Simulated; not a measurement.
# Zn (Fm-3m, 1 atom in the cell): vibrational entropy S against temperature, fitted and tested on a withheld row

This is not the structure that Zn takes at ambient pressure and room temperature (hexagonal, No. 194); it is a model or a phase of other conditions.

System: Zn (Fm-3m, 1 atom in the cell), 1 Zn in the cell. Cell as run: a = 2.719, b = 2.719, c = 2.719 Å, angles 60.0, 60.0, 60.0°, 1 atoms. From the study “Lattice dynamics of Zn (Fm-3m, 1 atom in the cell)”.

Method: DFT PBE+D3(BJ), scalar-relativistic, plane waves, PAW. Settings shared by all rows: cutoff 420 eV, 16×16×16 k-mesh, 4×4×4 q-mesh, Methfessel-Paxton occupations, smearing width 0.15 eV. These are harmonic frequencies at zero temperature: anharmonic shifts, linewidths and thermal expansion are left out.

Harmonic thermodynamic functions per atom, from the density of states. Interpolated from a 4×4×4 q mesh.

Computed values, one withheld:

```
temperature (K)  vibrational entropy S (J/mol-atom/K)
              0                                  0.00
             50                                  5.53
            100                                 16.19
            200                                 31.20
            300                                 40.84
            400                                 47.85
            500                                 53.34
            600                                 57.85
            700                                 61.67
            800                                 64.98
            900                                 67.91
           1000                                     ?
```

**Question.** Choose a law, fit it, and give the withheld vibrational entropy S (temperature = 1000 K).

**Law.** At high temperature the harmonic entropy is S = 3R [ln(T/θ₀) + 1] + b/T², with kθ₀ the geometric mean of ħω, so S − 3R ln T is a straight line in 1/T² (3R = 24.943 J/(mol K), T in K). Only rows from 300 K up are used. In symbols, S − 3R ln T = c0 + c1 (10⁴/T²), with vibrational entropy S in J/mol-atom/K.

**Fit.** Least squares on 7 rows: the means are 0.0413953 for 10⁴/T² and -101.667 for S − 3R ln T; the sums about the means are Sxx = 0.00744136 and Sxy = 0.0250946. So c1 = Sxy/Sxx = 3.3723 and c0 = -101.667 − c1 × 0.0413953 = -101.807.

```
temperature (K)    10⁴/T²  S − 3R ln T  computed     fit  computed − fit
            300   0.11111    -101.4317     40.84  40.839           0.001
            400    0.0625    -101.5975     47.85  47.851          -0.001
            500      0.04    -101.6735     53.34  53.341          -0.001
            600  0.027778    -101.7112     57.85  57.848           0.002
            700  0.020408    -101.7362     61.67  61.668           0.002
            800  0.015625    -101.7569     64.98  64.983          -0.003
            900  0.012346    -101.7649     67.91  67.909           0.001
```

The intercept is 3R (1 − ln θ₀), so θ₀ = exp(1 − c0/3R) = 161 K, or 112 cm⁻¹.

**Prediction.** At temperature = 1000 K, 10⁴/T² = 0.01, the fit gives S − 3R ln T = -101.7733, so the law predicts 70.530 J/mol-atom/K. The computed value is 70.53 J/mol-atom/K, within one unit of its last digit of the prediction. The row lies beyond the fitted rows, so this is an extrapolation.

Measured cost: 100 s on 4 threads of Intel Xeon 6975P-C (Granite Rapids), shared host (DFPT phonons, PBE+D3(BJ), Zn, 1 atom, k-mesh 16×16×16, cutoff 420 eV, q-mesh 4×4×4).

[Logs are printed without paths, hosts, clocks, repeated set-up lines and the standing remarks that a program may print on its own settings, such as how far it seeks lower states.]

[Hosts, paths, dates, database ids (printed as entryN), source tags and the programs' standing remarks are cut or masked in the printed files.]
